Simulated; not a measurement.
**Cr2Te3: parallel and opposed starts**

Wanted: the moments of Cr2Te3 and the energy of each order that was tried.

Program: an electronic-structure code. Level of theory: PBEsol with U = 3.5 eV on Cr d; plane-wave spin-polarised DFT, collinear, default PAW files, self-consistent single point. Results are calculated unless marked as measured.

## (1) The structure

Symmetry: P-31c, No. 163, trigonal system. Conventional cell: a = 6.814 Å, b = 6.814 Å, c = 12.073 Å, α = 90.00°, β = 90.00°, γ = 120.00°. Cr has 6 Te at 2.71 Å and 2 Cr at 3.02 Å nearest. Nearest to Cr lie 6 Te at 2.78 Å. Nearest to Cr lie 6 Te at 2.72 to 2.75 Å and 1 Cr at 3.02 Å. Nearest to Te lie 4 Cr at 2.71 to 2.78 Å. Farther neighbours and most contacts between anions are not listed.

## (2) Run 1 (ferro ++++++++)

The first start has every moment pointing the same way.

input.yaml

```yaml
crystal:
  lattice:
    - [6.814, 0.0, 0.0]
    - [-3.407, 5.9010971014, 0.0]
    - [0.0, 0.0, 12.073]
  atoms:
    - { symbol: Cr, position: [0.3333333333, 0.6666666667, 0.25], spin: 3.0 }
    - { symbol: Cr, position: [0.6666666667, 0.3333333333, 0.75], spin: 3.0 }
    - { symbol: Cr, position: [0.0, 0.0, 0.0], spin: 3.0 }
    - { symbol: Cr, position: [0.0, 0.0, 0.5], spin: 3.0 }
    - { symbol: Cr, position: [0.3333333333, 0.6666666667, 0.0], spin: 3.0 }
    - { symbol: Cr, position: [0.3333333333, 0.6666666667, 0.5], spin: 3.0 }
    - { symbol: Cr, position: [0.6666666667, 0.3333333333, 0.0], spin: 3.0 }
    - { symbol: Cr, position: [0.6666666667, 0.3333333333, 0.5], spin: 3.0 }
    - { symbol: Te, position: [0.3400333333, 0.0029666667, 0.372] }
    - { symbol: Te, position: [0.9970333333, 0.3370666667, 0.372] }
    - { symbol: Te, position: [0.6629333333, 0.6599666667, 0.372] }
    - { symbol: Te, position: [0.9970333333, 0.6599666667, 0.128] }
    - { symbol: Te, position: [0.6629333333, 0.0029666667, 0.128] }
    - { symbol: Te, position: [0.3400333333, 0.3370666667, 0.128] }
    - { symbol: Te, position: [0.6599666667, 0.9970333333, 0.628] }
    - { symbol: Te, position: [0.0029666667, 0.6629333333, 0.628] }
    - { symbol: Te, position: [0.3370666667, 0.3400333333, 0.628] }
    - { symbol: Te, position: [0.0029666667, 0.3400333333, 0.872] }
    - { symbol: Te, position: [0.3370666667, 0.9970333333, 0.872] }
    - { symbol: Te, position: [0.6599666667, 0.6629333333, 0.872] }
magnetization:
  spin_polarized: true
kpoints:
  mp_grid: { grid: [6, 6, 4] }
hamiltonian:
  xc: pbesol
  hubbard:
    sites: [{ species: Cr, l: d, u_eff: 3.5 }]
    projectors: ortho-atomic
scf:
  occupations: { method: fermi_dirac, width: 0.05 }
checkpoint:
  write: ground.run
  compress: false
  write_wavefunctions: false
  write_every: 100000
```

On the command line:

```sh
$ dft run input.yaml --threads 32 --pin off --max-ram 92160MiB --backend cuda --events-out ev --progress --plain --runs-dir out --max-vram 78GiB
```

Numbers of over 12 decimals in the logs are rounded to 6 here.

The program printed:

```text
Engine: dft, aarch64-unknown-linux-gnu
Pseudopotentials: kind: paw
Pseudopotential: Cr, paw, valence charge 14, recommended cutoff 420 eV (normal), Cr.paw
Pseudopotential: Te, paw, valence charge 16, recommended cutoff 420 eV (normal), Te.paw
Functional definition: PBEsol
  exchange = pbesol_x
  correlation = pbesol_c
concurrent solve slots: 24 of 32 are kept, ahead of what memory takes: no pass of the eigensolver takes more rounds on 24
[...]
Crystal: 20 atoms, lattice volume = 485.456 Å³
Basis set: ecut = 420 eV, 9533 PW (Γ)
Bands: 197, of which v1, the nominal top of the filled ones, is band 152 counted from 1 (151 counted from 0)
Symmetry: 12 space group operations
Space group: P-31c (ITA 163), of the structure as read, at distance tolerance 7.9e-5 Å
Magnetic group: BNS 163.79 (UNI 1309), of the structure as read, at distance tolerance 7.9e-5 Å
k-points: 24 of 144
Non-local potential: Cr, projectors of the file, l = 0: 3, l = 1: 2, l = 2: 3, l = 3: 1
Non-local potential: Te, projectors of the file, l = 0: 2, l = 1: 2, l = 2: 2, l = 3: 2
PAW form: soft (Blöchl's): semilocal exchange-correlation on the pseudo side does not see the compensation charge
PAW frozen core: Cr, regenerated for the run's functional, and the local potential with it (the file was generated under x = pbe(κ = 0.804, μ = 0.219515), c = pbe(β = 0.066725))
PAW frozen core: Te, regenerated for the run's functional, and the local potential with it (the file was generated under x = pbe(κ = 0.804, μ = 0.219515), c = pbe(β = 0.066725))
PAW one-centre angular grid: Cr, 590 points (default); XC on 64 Gauss nodes
PAW one-centre angular grid: Te, 590 points (default); XC on 64 Gauss nodes
Initial density: superposition of atomic densities (chi_scale 0.1, normalization cell)
Starting moments: Σ|m| = 24 μB on 8 of 20 sites
Initial wavefunctions: pseudopotential atomic-orbital guess
[...]
Functional: x = pbesol(κ = 0.804, μ = 0.123457), c = pbesol(β = 0.046)
SCF iter   1: F=—  HF=-109600.291361 eV  |F-HF|=—  |Δ(HF+E_count)|=         —  Δρ=5.95e-2 (↑5.95e-2 ↓3.89e-2)  dr2=4.84e1  dr2_m=2.08e0  M=24.064 μB ∫|m|=28.833 μB  β_m=1.00  ethr=3.10e-3  ⟨swp⟩=6.2  Hψ=35179  notcnv=0  defer=70
preconditioner: auto → Kerker (q_TF=auto, 2.524 Å⁻¹)  [metal: Δε(μ)=0.005 eV  Ē_g=8.359 eV  σ=0.050 eV  W_gap=0.03  n_scr=134 (ndim 8)  ℏωp=18.5 eV  f_vac=0.007  D(μ)=10.87/eV (n_scr^D=66)]
spin=Collinear: Kerker preconditioning applied to the charge; magnetization (m = ρ↑ − ρ↓) channel mixes plain (no charge-response kernel on spin).
SCF iter   2: F=—  HF=-109598.056243 eV  |F-HF|=—  |Δ(HF+E_count)|=    2.24e0  Δρ=2.83e-2 (↑1.81e-2 ↓2.83e-2)  dr2=2.80e0  dr2_m=1.93e0  M=24.967 μB ∫|m|=33.564 μB  β_m=1.00  ethr=3.10e-3  ⟨swp⟩=3.0  Hψ=20290  notcnv=0  defer=1124
[...]
SCF iter   4: F=—  HF=-109598.086564 eV  |F-HF|=—  |Δ(HF+E_count)|=   3.41e-1  Δρ=2.87e-3 (↑2.80e-3 ↓2.87e-3)  dr2=2.34e-1  dr2_m=3.35e-3  M=25.039 μB ∫|m|=35.297 μB  β_m=0.30  ethr=2.91e-4  ⟨swp⟩=3.2  Hψ=17216  notcnv=0  defer=1127
Mixer restart at iter 4: flushing history
spin-set hold released at iteration 4 (site moments contracting): the magnetisation degrees of freedom join the quasi-Newton model from the next iteration; the mixer history was flushed
SCF iter   5: F=—  HF=-109598.560679 eV  |F-HF|=—  |Δ(HF+E_count)|=   4.74e-1  Δρ=3.14e-3 (↑3.14e-3 ↓2.20e-3)  dr2=1.66e-1  dr2_m=1.40e-2  M=25.131 μB ∫|m|=35.570 μB  β_m=0.65  ethr=7.71e-5  ⟨swp⟩=2.6  Hψ=11524  notcnv=0  defer=1131
[...]
SCF iter  16: F=-109599.056939 eV  HF=-109599.056939 eV  |F-HF|=1.30e-8  |Δ(HF+E_count)|=   1.15e-8  Δρ=1.61e-6 (↑1.61e-6 ↓3.84e-7)  dr2=1.83e-8  dr2_m=3.01e-9  M=25.180 μB ∫|m|=36.057 μB  ethr=3.29e-11  ⟨swp⟩=2.0  Hψ=16891  notcnv=0
SCF 1 converged in 16 iterations: F = -109599.056939 eV  dr2 = 1.83e-8
  greatest PAW one-centre occupation: 1.000 electrons in one spin orbital (limit 2), on the Cr atom at site 7 (counted from 0), in its partial waves of l = 0
[...]
Symmetry: 4 space group operations
k-points: 47 of 144
[...]
Starting moments: Σ|m| = 24 μB on 8 of 20 sites; this step starts from the density that it was given
[...]
SCF iter   1: F=—  HF=-109595.644434 eV  |F-HF|=—  |Δ(HF+E_count)|=         —  Δρ=2.27e-2 (↑2.27e-2 ↓3.89e-4)  dr2=2.65e0  dr2_m=5.73e-1  M=24.906 μB ∫|m|=33.799 μB  ethr=3.29e-7  ⟨swp⟩=1.3  Hψ=130871  notcnv=0
preconditioner: auto → Kerker (q_TF=auto, 2.524 Å⁻¹)  [metal: Δε(μ)=0.008 eV  Ē_g=8.516 eV  σ=0.050 eV  W_gap=0.04  n_scr=134 (ndim 8)  ℏωp=18.5 eV  f_vac=0.014  D(μ)=6.93/eV (n_scr^D=36)]
spin=Collinear: Kerker preconditioning applied to the charge; magnetization (m = ρ↑ − ρ↓) channel mixes plain (no charge-response kernel on spin).
SCF iter   2: F=—  HF=-109599.068475 eV  |F-HF|=—  |Δ(HF+E_count)|=         —  Δρ=2.63e-3 (↑2.63e-3 ↓6.80e-4)  dr2=7.35e-2  dr2_m=5.51e-3  M=25.157 μB ∫|m|=35.974 μB  ethr=3.29e-7  ⟨swp⟩=1.4  Hψ=77310  notcnv=0
[...]
SCF iter   7: F=-109599.056939 eV  HF=-109599.056939 eV  |F-HF|=2.62e-10  |Δ(HF+E_count)|=  2.91e-11  Δρ=1.24e-7 (↑1.24e-7 ↓8.30e-8)  dr2=3.19e-10  dr2_m=1.84e-11  M=25.180 μB ∫|m|=36.057 μB  ethr=1.00e-12  ⟨swp⟩=1.2  Hψ=51610  notcnv=0
SCF 2 converged in 7 iterations: F = -109599.056939 eV  dr2 = 3.19e-10
[...]
SCF iter   1: F=—  HF=-109595.658719 eV  |F-HF|=—  |Δ(HF+E_count)|=         —  Δρ=2.28e-2 (↑2.28e-2 ↓3.95e-4)  dr2=2.68e0  dr2_m=5.78e-1  M=24.903 μB ∫|m|=33.792 μB  ethr=3.29e-7  ⟨swp⟩=1.3  Hψ=130848  notcnv=0
[...]
SCF iter   7: F=-109599.056939 eV  HF=-109599.056939 eV  |F-HF|=3.55e-9  |Δ(HF+E_count)|=  2.91e-11  Δρ=6.17e-7 (↑6.17e-7 ↓2.82e-7)  dr2=3.98e-9  dr2_m=3.07e-10  M=25.180 μB ∫|m|=36.057 μB  ethr=1.27e-12  ⟨swp⟩=1.4  Hψ=57562  notcnv=0
SCF 3 converged in 7 iterations: F = -109599.056939 eV  dr2 = 3.98e-9
concurrent solve slots: 24 of 32 are kept, ahead of what memory takes: no pass of the eigensolver takes more rounds on 24
[...]
SCF iter   1: F=—  HF=-109594.123016 eV  |F-HF|=—  |Δ(HF+E_count)|=         —  Δρ=3.47e-2 (↑3.47e-2 ↓1.25e-3)  dr2=6.59e0  dr2_m=1.34e0  M=24.322 μB ∫|m|=34.219 μB  ethr=3.29e-7  ⟨swp⟩=1.4  Hψ=66985  notcnv=0
[...]
SCF iter   2: F=—  HF=-109599.195297 eV  |F-HF|=—  |Δ(HF+E_count)|=         —  Δρ=1.12e-2 (↑1.12e-2 ↓1.76e-3)  dr2=1.24e0  dr2_m=1.02e-1  M=25.186 μB ∫|m|=35.985 μB  ethr=3.29e-7  ⟨swp⟩=1.6  Hψ=44845  notcnv=0
SCF iter   3: F=—  HF=-109599.057355 eV  |F-HF|=—  |Δ(HF+E_count)|=   1.38e-1  Δρ=6.92e-4 (↑6.92e-4 ↓2.13e-4)  dr2=5.48e-3  dr2_m=4.48e-4  M=25.192 μB ∫|m|=36.022 μB  ethr=3.29e-7  ⟨swp⟩=1.1  Hψ=28737  notcnv=0
SCF iter   4: F=—  HF=-109599.056939 eV  |F-HF|=—  |Δ(HF+E_count)|=   4.16e-4  Δρ=2.79e-5 (↑2.79e-5 ↓1.11e-5)  dr2=8.03e-6  dr2_m=6.61e-7  M=25.180 μB ∫|m|=36.054 μB  ethr=3.29e-7  ⟨swp⟩=1.0  Hψ=19134  notcnv=0
SCF iter   5: F=—  HF=-109599.056939 eV  |F-HF|=—  |Δ(HF+E_count)|=   5.37e-7  Δρ=1.33e-6 (↑1.33e-6 ↓7.65e-7)  dr2=3.57e-8  dr2_m=1.67e-9  M=25.180 μB ∫|m|=36.057 μB  ethr=3.29e-11  ⟨swp⟩=2.5  Hψ=22752  notcnv=0
SCF iter   6: F=-109599.056939 eV  HF=-109599.056939 eV  |F-HF|=3.78e-10  |Δ(HF+E_count)|=   7.16e-9  Δρ=1.43e-7 (↑1.43e-7 ↓9.17e-8)  dr2=5.12e-10  dr2_m=1.42e-11  M=25.180 μB ∫|m|=36.057 μB  ethr=1.17e-11  ⟨swp⟩=1.0  Hψ=21097  notcnv=0
SCF iter   7: F=-109599.056939 eV  HF=-109599.056939 eV  |F-HF|=4.22e-10  |Δ(HF+E_count)|=  1.46e-11  Δρ=1.44e-7 (↑1.44e-7 ↓9.18e-8)  dr2=5.13e-10  dr2_m=1.46e-11  M=25.180 μB ∫|m|=36.057 μB  ethr=1.00e-12  ⟨swp⟩=1.1  Hψ=25988  notcnv=0
SCF 4 converged in 7 iterations: F = -109599.056939 eV  dr2 = 5.13e-10
an SCF from another whole filling of 6 corrected shells (6 electrons), with 8 of the crystal's symmetry operations given up (47 k-points in place of 24), reached no lower state that the run goes on to. This is no proof of a minimum. Whole fillings of corrected shells: 3 of 3 tried, 0 with no close
SCF converged after 16 iterations
Magnetization: 25.1803 μB (164.5901 up, 139.4099 down)
Absolute magnetization: 36.0939 μB (∫|ρ↑−ρ↓|, with the PAW one-centre terms)
Spin contamination: 3.9472 ħ² per cell (⟨S²⟩ above its minimum at these occupations)
Per-site moments (μB) at R_I (Å): [(3.523281, 1.115895), (3.523281, 1.115895), (3.607676, 1.145391), (3.607676, 1.145391), (3.481786, 1.122046), (3.481786, 1.122046), (3.481786, 1.122046), (3.481786, 1.122046), (-0.289708, 1.115895), (-0.289708, 1.115895), (-0.289708, 1.115895), (-0.289708, 1.115895), (-0.289708, 1.115895), (-0.289708, 1.115895), (-0.289708, 1.115895), (-0.289708, 1.11589 [...]
Free energy (F): -109599.056939 eV
Harris-Foulkes:  -109599.056939 eV  (|F-HF|=1.30e-8)
Internal energy: -109599.007396 eV  (E = F + TS)
E sigma→0 (E₀):  -109599.032167 eV
Entropy (-TS):   -0.049543 eV (-2.477 meV/atom)
Fermi energy:    10.841367 eV
--- Per-component energies (eV) ---
  E_band       = -4744.634250
  E_kinetic    = 4925.152929
  E_local      = -28547.878245  (includes V_loc(G=0)·N_el)
  E_nonlocal   = -2997.793473
  E_hartree    = 15559.880830
  E_xc         = -2583.625836
  E_vxc        = -2662.941304  (∫ρ·V_xc dr)
  E_hubbard    = 12.632197  (on-site DFT+U / exact-exchange correction)
  E_vhub       = -44.229048  (the Hubbard potential's part of the band-sum identity)
  E_paw        = -64398.510410  (= ΣΔE_a)
  E_vpaw       = -6536.691575  (= ΣTr[D̂ρ^β])
  E_aug_tail   = 0.000668  (compensation charges beyond the density's cutoff)
  E_ewald      = -31574.643834
  E_core_change = 5.777778  (= ΣΔE_core)
  E_smearing   = -0.049543  (= −TS)
  E_closure    = 0.000000  (closes the sum)
  Σ components = -109599.056939   (vs F -109599.056939, Δ=0.00e0)
Occupation matrices written to <dir>
```

The job ended after 94 s (1 × NVIDIA GB200 with 32 threads of Arm Neoverse V2, shared host; peak memory 7.3 GiB; 16 min of CPU time).

The column dr2 measures how far the density is from self-consistency, as an energy; F and HF (Harris–Foulkes) agree once it is small.

Site moment by atom:

| atom | site moment (μB) |
| --- | --- |
| Cr1 | 3.52 |
| Cr2 | 3.52 |
| Cr3 | 3.61 |
| Cr4 | 3.61 |
| Cr5 | 3.48 |
| Cr6 | 3.48 |
| Cr7 | 3.48 |
| Cr8 | 3.48 |
| Te9 | -0.29 |
| Te10 | -0.29 |
| Te11 | -0.29 |
| Te12 | -0.29 |
| Te13 | -0.29 |
| Te14 | -0.29 |
| Te15 | -0.29 |
| Te16 | -0.29 |
| Te17 | -0.29 |
| Te18 | -0.29 |
| Te19 | -0.29 |
| Te20 | -0.29 |

The run ends ferromagnetic, with moments up to 3.61 μB.

(Continued in part 2 of 4.)

[Logs and program files are shortened in this print: banners, set-up blocks, solver, clock and traceback lines can be left out without a mark of their own.]

[Logs are printed without paths, hosts, clocks, repeated set-up lines and the standing remarks that a program may print on its own settings, such as how far it seeks lower states.]

[Hosts, paths, dates, database ids (printed as entryN), source tags and the programs' standing remarks are cut or masked in the printed files.]

[Where a cell is said to come from a database of computed structures, the database is the Materials Project.]
